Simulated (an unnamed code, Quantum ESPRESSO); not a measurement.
# KBr (Pm-3m): phonons by linear response, part 2 of 2

How does KBr (Pm-3m) vibrate, and is this structure a minimum?

Quantum ESPRESSO 7.5; DFT LDA, scalar-relativistic, plane waves, JTH PAW pseudopotentials.

So far. Step 9 (Modes with the sum rule): The rule moves no optical mode by more than 0.1 cm⁻¹. Step 11 (Modes along a direction of q (1 0 0)): The field moves one mode, from 106 to 163 cm⁻¹; the others stay. The relaxed cell has a = 3.833 Å (conventional setting).

**12. The dispersion under another sum rule (asr no)**

The sum rule corrects the force constants themselves, so it can shift branches at any wavevector, low ones most.

matdyn.in

```
&INPUT
  asr              = 'no'
  flfrc            = 'x.fc'
  flfrq            = 'x.freq'
  flvec            = 'x.modes'
  q_in_band_form   = .true.
  q_in_cryst_coord = .true.
/
8
  0.0000000   0.0000000   0.0000000   8  ! GAMMA
  0.0000000   0.5000000   0.0000000   8  ! X
  0.5000000   0.5000000   0.0000000   8  ! M
  0.0000000   0.0000000   0.0000000   8  ! GAMMA
  0.5000000   0.5000000   0.5000000   8  ! R
  0.0000000   0.5000000   0.0000000   1  ! X
  0.5000000   0.5000000   0.5000000   8  ! R
  0.5000000   0.5000000   0.0000000   1  ! M
```

Started as:

```console
$ matdyn.x -in matdyn.in > matdyn.out
```

Read from the output:

```
lowest frequency on the path : 1.796 cm⁻¹
```

At the labelled points the branches move by no more than 1.9 cm⁻¹.

**13. A second program**

The same cell goes through another code, with its own cutoff. The potentials differ. Its k mesh is centred on Γ.

This step: DFT LDA, scalar-relativistic, plane waves, PseudoDojo norm-conserving pseudopotentials (unnamed code).

input.yaml

```yaml
crystal:
  lattice:
    - [3.832695649, 0.0, 0.0]
    - [0.0, 3.832695649, 0.0]
    - [0.0, 0.0, 3.832695649]
  atoms:
    - { symbol: K, position: [0.0, 0.0, 0.0] }
    - { symbol: Br, position: [0.5, 0.5, 0.5] }
kpoints:
  mp_grid: { grid: [6, 6, 6] }
hamiltonian:
  xc: lda
  pseudopotentials: { kind: nc, accuracy: standard }
scf:
  occupations: { method: fixed }
output:
  eigenvalues: true
phonons:
  method: dfpt
  dielectric: true
  rigid_motions: translations
  qmesh: [2, 2, 2]
  temperatures: { t_max: 1000, t_step: 50 }
  qpath:
    path:
      - [[0.0, 0.0, 0.0], [0.0, 0.5, 0.0], [0.5, 0.5, 0.0], [0.0, 0.0, 0.0], [0.5, 0.5, 0.5], [0.0, 0.5, 0.0]]
      - [[0.5, 0.5, 0.5], [0.5, 0.5, 0.0]]
    npoints: 12
```

Started as:

```console
$ dft run input.yaml --threads 2 --pin off --max-ram 4096MiB --backend cpu --events-out ev --progress --plain --runs-dir out
```

It took 63 s on 2 threads; peak memory 0.74 GiB; 91 s of CPU time.

Numbers from this step:

- gap on the k-mesh: 4.017 eV
- sum-rule residual before enforcement: 6.09e-4 eV/Å²
- miss of the charge sum rule: 8.65e-4 e
- estimated error of the dielectric tensor: 0.006977
- estimated error of the Born charges: 0.01001 e
- lowest frequency on the path: 0 cm⁻¹
- mean frequency: 92.4 cm⁻¹
- Debye temperature (second moment): 180 K
- logarithmic mean frequency: 87.1 cm⁻¹
- highest optical zone-centre mode (no LO-TO term): 104.8 cm⁻¹
- lowest optical zone-centre mode: 104.8 cm⁻¹
- mean high-frequency dielectric constant: 3.125
- largest Born charge in size (third of the trace): 1.195 e
- mean static dielectric constant: 7.453

Transverse modes. Lines of the infrared spectrum (strongest = 100):

```
position (cm⁻¹)  label  IR intensity ((D/Å)²/amu), degenerate modes summed, relative
            105    T1u                                                           100
```

The log warns that the force constants on this k mesh are to be taken as unconverged.

**14. Side by side: QE JTH and the unnamed code, PseudoDojo**

Worked out from the results:

- root-mean-square difference: 1.11 cm⁻¹
- largest difference: 1.5 cm⁻¹
- root-mean-square difference on the path: 1 cm⁻¹
- largest difference on the path: 1.5 cm⁻¹

The 12 of 21 modes that differ most. Frequencies side by side:

```
q (reciprocal lattice)  mode  QE JTH (cm⁻¹)  unnamed, PseudoDojo (cm⁻¹)
                 0 0 0     4          106.3                      104.8
                 0 0 0     5          106.3                      104.8
                 0 0 0     6          106.3                      104.8
              0 0 -0.5     3          81.52                      80.18
              0 0 -0.5     4          81.52                      80.18
           0 -0.5 -0.5     1          49.34                      48.12
           0 -0.5 -0.5     2          76.26                      74.86
           0 -0.5 -0.5     5          130.3                      128.8
           0 -0.5 -0.5     6          130.3                      128.8
        -0.5 -0.5 -0.5     4          117.7                      116.6
        -0.5 -0.5 -0.5     5          117.7                      116.6
        -0.5 -0.5 -0.5     6          117.7                      116.6
```

The two runs side by side. Further quantities:

```
                                                                               quantity  QE JTH  unnamed, PseudoDojo
                                                                                mean ε∞   3.147               3.125
largest Born charge in size (e; the first before, the second after the charge sum rule)   1.203               1.195
```

The interpolated bands of the two lie on top of each other.

At the solved wavevectors the largest difference (acoustic modes at Γ apart) is 1.0 % of the highest mode.

**15. Summary of results**

```json
{
 "space group after relaxation": "Pm-3m",
 "volume per atom": "28.2 Å³",
 "gap on the k-mesh": "4.01 eV",
 "highest optical zone-centre mode (no LO-TO term)": "106.3 cm⁻¹",
 "highest mode moved by the LO-TO term": "162.8 cm⁻¹",
 "mean high-frequency dielectric constant": "3.15",
 "largest Born charge in size (third of the trace)": "1.20 e",
 "mean static dielectric constant": "7.39",
 "q mesh": "2×2×2",
 "lowest mode on the q mesh (acoustic ones at the zone centre apart)": "49.3 cm⁻¹",
 "zero-point energy per atom": "17.4 meV",
 "heat capacity at 300 K": "24.5 J/(mol atoms K)",
 "vibrational entropy at 300 K": "46.7 J/(mol atoms K)",
 "imaginary modes on the q mesh": "none",
 "largest difference from the unnamed code, PseudoDojo": "1.5 cm⁻¹"
}
```

KBr (Pm-3m) is dynamically stable on the 2×2×2 mesh; its spectrum reaches 163 cm⁻¹. At the LDA level the optical modes of KBr (Pm-3m) at the zone centre (no LO-TO term) lie at 106 cm⁻¹. Along the directions run, the highest mode that the macroscopic field moves lies at 163 cm⁻¹. Lattice motion raises the mean dielectric constant from 3.147 to 7.390. The Born charge of Br is -1.203 e against a formal charge of -1, somewhat above it. The Lyddane-Sachs-Teller relation holds: (ωLO/ωTO)² is 2.35 and ε₀/ε∞ is 2.35. QE JTH and the unnamed code, PseudoDojo differ by 1.1 cm⁻¹ in the root mean square and by 1.5 cm⁻¹ at most, 1.0 % of the highest mode compared (acoustic modes at Γ left out; ph.x's values are those before the sum rule); the two use different potentials, and the cell was not relaxed for the second set. These are harmonic frequencies at zero temperature: anharmonic shifts and linewidths and thermal expansion are left out. The unnamed code's log warns that force constants on this k mesh are to be taken as unconverged, an error that the frequencies of both programs share. The q mesh stands for a supercell only 7.7 Å across, so branches between the solved wavevectors are rough. The structure comes from a database and need not be the phase that is stable at ambient conditions.

[Host names and launcher messages were left out of these logs when they were recorded.]

[Logs are printed without paths, hosts, clocks, repeated set-up lines and the standing remarks that a program may print on its own settings, such as how far it seeks lower states.]

[Hosts, paths, dates, database ids (printed as entryN), source tags and the programs' standing remarks are cut or masked in the printed files.]
